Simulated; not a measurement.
# TlBr (Pm-3m): a band-gap study from PBE to G0W0 at the band limit, part 2 of 2

Wanted: the gap of TlBr (Pm-3m) by functionals, hybrids and G0W0, carried to the basis limit, with what remains uncertain.

Density functionals, hybrids, G0W0, plane waves, PAW. Known limits of the many-body steps: not at the basis limit; no spin-orbit coupling; coarse k mesh.

So far. Step 12 (G0W0@HSE06, 4×4×4 mesh, 188 empty bands, screening to …): Against the run with 4×4×4 mesh, 188 empty bands, screening to 120 eV, PAW set soft_1 files on PBE, the gap moves by +0.40 eV, while the start moved by +0.69 eV. Step 13 (G0W0@PBE, 4×4×4 mesh, 188 empty bands, screening to 120 …): Against the run with 4×4×4 mesh, 188 empty bands, screening to 120 eV, PAW set soft_1 files, the gap moves by −0.017 eV.

In doubt: masses and optical values from hybrid runs of this build are listed as unsure (steps 12, 15), which bears on the screening that GW takes from such a start.

### Step 14. G0W0@PBE, 4×4×4 mesh, 188 empty bands, screening to 120 eV, hard PAW files

Other atomic data (hard PAW) test the pseudisation: the cutoff goes from 420 to 680 eV and the valence electrons from 20 to 38, which opens shells that were frozen.

This step: G0W0 on PBE, plane waves, PAW.

File input.yaml:

```yaml
crystal:
  lattice:
    - [3.98, 0.0, 0.0]
    - [0.0, 3.98, 0.0]
    - [0.0, 0.0, 3.98]
  atoms:
    - { symbol: Tl, position: [0.0, 0.0, 0.0] }
    - { symbol: Br, position: [0.5, 0.5, 0.5] }
kpoints:
  mp_grid: { grid: [4, 4, 4] }
hamiltonian:
  xc: pbe
  pseudopotentials: { kind: paw, source: dft }
scf:
  occupations: { method: fixed }
gw:
  n_empty_bands: 188
  ecut_chi: 120
  qp_bands: [v2, c2]
  qp_kpoints: band_edges
  screening: { model: contour_deformation }
```

Launch:

```bash
$ dft run input.yaml --threads 24 --pin off --max-ram 82944MiB --backend cuda --events-out ev --progress --plain --runs-dir out --devices 1 --max-vram 78GiB
```

Run time: 3.5 s. Hardware: 1 × NVIDIA GB200 (shared by 2 runs) with 24 threads of Arm Neoverse V2, shared host; peak memory 1.3 GiB.

This step gave:

| Property | Result |
| --- | --- |
| bands summed | 207 |
| RPA ε∞ on this mesh (eigenvalues) | 6.582, 6.582, 6.582 |
| plane waves in the screening matrix | 179 |
| G0W0 gap on the mesh | 2.802 eV |
| k of the valence top | 0, 0, -0.5 |
| k of the conduction bottom | 0, 0, -0.5 |
| starting gap on the mesh | 1.854 eV |
| least direct G0W0 gap on the computed points | 2.802 eV |

Against the run with 4×4×4 mesh, 188 empty bands, screening to 120 eV, PAW set soft_1 files, the gap moves by −0.02 eV.

### Step 15. G0W0@PBE0, 4×4×4 mesh, 188 empty bands, screening to 120 eV, PAW set soft_1 files

This step: G0W0 on PBE0, plane waves, PAW; PAW set soft_1.

Changes to input.yaml since step 14:

```diff
@@ -11,4 +11,4 @@
 hamiltonian:
-  xc: pbe
-  pseudopotentials: { kind: paw, source: dft }
+  xc: pbe0
+  pseudopotentials: { kind: paw, paw: { folder: soft_1 } }
 scf:
```

The job ended after 7 s (1 × NVIDIA GB200 (shared by 2 runs) with 24 threads; peak memory 1.3 GiB).

Numbers from this step:

```
bands summed                                 : 198
RPA ε∞ on this mesh (eigenvalues)            : 4.503, 4.503, 4.503
plane waves in the screening matrix          : 179
G0W0 gap on the mesh                         : 3.418 eV
k of the valence top                         : 0, 0, -0.5
k of the conduction bottom                   : 0, 0, -0.5
starting gap on the mesh                     : 3.183 eV
least direct G0W0 gap on the computed points : 3.418 eV
```

Against the run with 4×4×4 mesh, 188 empty bands, screening to 120 eV, PAW set soft_1 files on HSE06, the gap moves by +0.20 eV, while the start moved by +0.63 eV.

### Step 16. The ladder

Times are wall times on 1 × NVIDIA GB200 (shared by 2 runs) with 24 threads of Arm Neoverse V2, shared host, good to a factor of about two. G0W0 rows are gaps on the mesh, lowered by the amount that the mesh misses the start's edges, a rough step that assumes the same correction there.

```
                                   level  gap (eV)  least direct gap (eV)   time
                                     PBE      1.86                   1.86  2.2 s
                                     LDA      1.67                   1.67  1.4 s
                                 PBE+SOC      1.25                   1.65  2.9 s
                                   HSE06      2.55                   2.55    4 s
                                    PBE0      3.18                   3.18  3.5 s
                                DDH-PBE0      2.73                   2.73  5.9 s
               G0W0@PBE (66 empty bands)      2.64                      -  2.8 s
              G0W0@PBE (188 empty bands)      2.82                      -  3.7 s
              G0W0@PBE (404 empty bands)      2.98                      -  4.3 s
            G0W0@HSE06 (188 empty bands)      3.22                      -  7.8 s
G0W0@PBE (188 empty bands, plasmon pole)      2.81                      -  3.1 s
    G0W0@PBE (188 empty bands, hard PAW)      2.80                      -  3.5 s
             G0W0@PBE0 (188 empty bands)      3.42                      -    7 s
```

### Step 17. Adding up the best estimate

```
                                                                   term      eV  running total (eV)
                                             G0W0 on the mesh, top rung   2.981               2.981
to the limit, by a line in one over the bands through the two top rungs  +0.145               3.125
                                            spin-orbit change, from PBE  −0.611               2.514
```

Changes that are not added in, each against a run with equal bands and cutoff:

```
                                 change     eV
                            start HSE06  +0.40
plasmon pole in place of full frequency  −0.02
                         hard PAW files  −0.02
                             start PBE0  +0.60
```

### Step 18. Outcome

```json
{
  "PBE gap": "1.86 eV, direct",
  "HSE06": "2.55 eV",
  "PBE0": "3.18 eV",
  "DDH-PBE0": "2.73 eV",
  "G0W0, top rung on the mesh": "2.98 eV",
  "best estimate, G0W0@PBE with spin-orbit change": "2.51 eV",
  "GW settings of the top rung": "4×4×4 mesh, 404 empty bands, screening to 200 eV, PAW set soft_1 files",
  "known limits": "one-shot GW, static lattice; one k mesh, untested; coarse k mesh"
}
```

What this shows: The best estimate for G0W0@PBE is 2.51 eV, indirect by PBE+SOC, against 1.25 eV at the start (both with spin-orbit coupling). The pair of rungs below gives a limit −0.19 eV away. Of the changes left open the largest, +0.60 eV, comes from starting at PBE0. Among the functionals PBE0 comes nearest: +0.06 eV from the estimate without its spin-orbit term (3.13 eV). The RPA ε∞ on the GW mesh averages 6.6 against 6.0 from perturbation theory, which takes a denser mesh of its own: the GW mesh overstates the screening, which tends to leave the correction low. A spin-orbit term this large, taken from DFT and added afterwards, is rough: it also changes the screening and the orbitals that GW builds on. The coupling also moves a band edge to another k point, so its change of the gap does not carry over to G0W0 exactly. All runs took 56 s, 57 % of it in G0W0. The 4×4×4 mesh is coarse for this cell (its supercell is 16 Å along the shortest edge). The RPA ε∞ on it, from the PBE start, is 6.58; such meshes misread the long-range screening, most where the gap is narrow.

[Paths, hosts, dates, memory and timing lines, banners, echoed tables and standing remarks are left out of the program output.]

[Logs are printed without paths, hosts, clocks, repeated set-up lines and the standing remarks that a program may print on its own settings, such as how far it seeks lower states.]

[Runs of the session that timed out or met a known fault of the program may be left out.]

[Cells called generated may have been cut or substituted from an entry of the Crystallography Open Database or the Materials Project.]

[Hosts, paths, dates, database ids (printed as entryN), source tags and the programs' standing remarks are cut or masked in the printed files.]
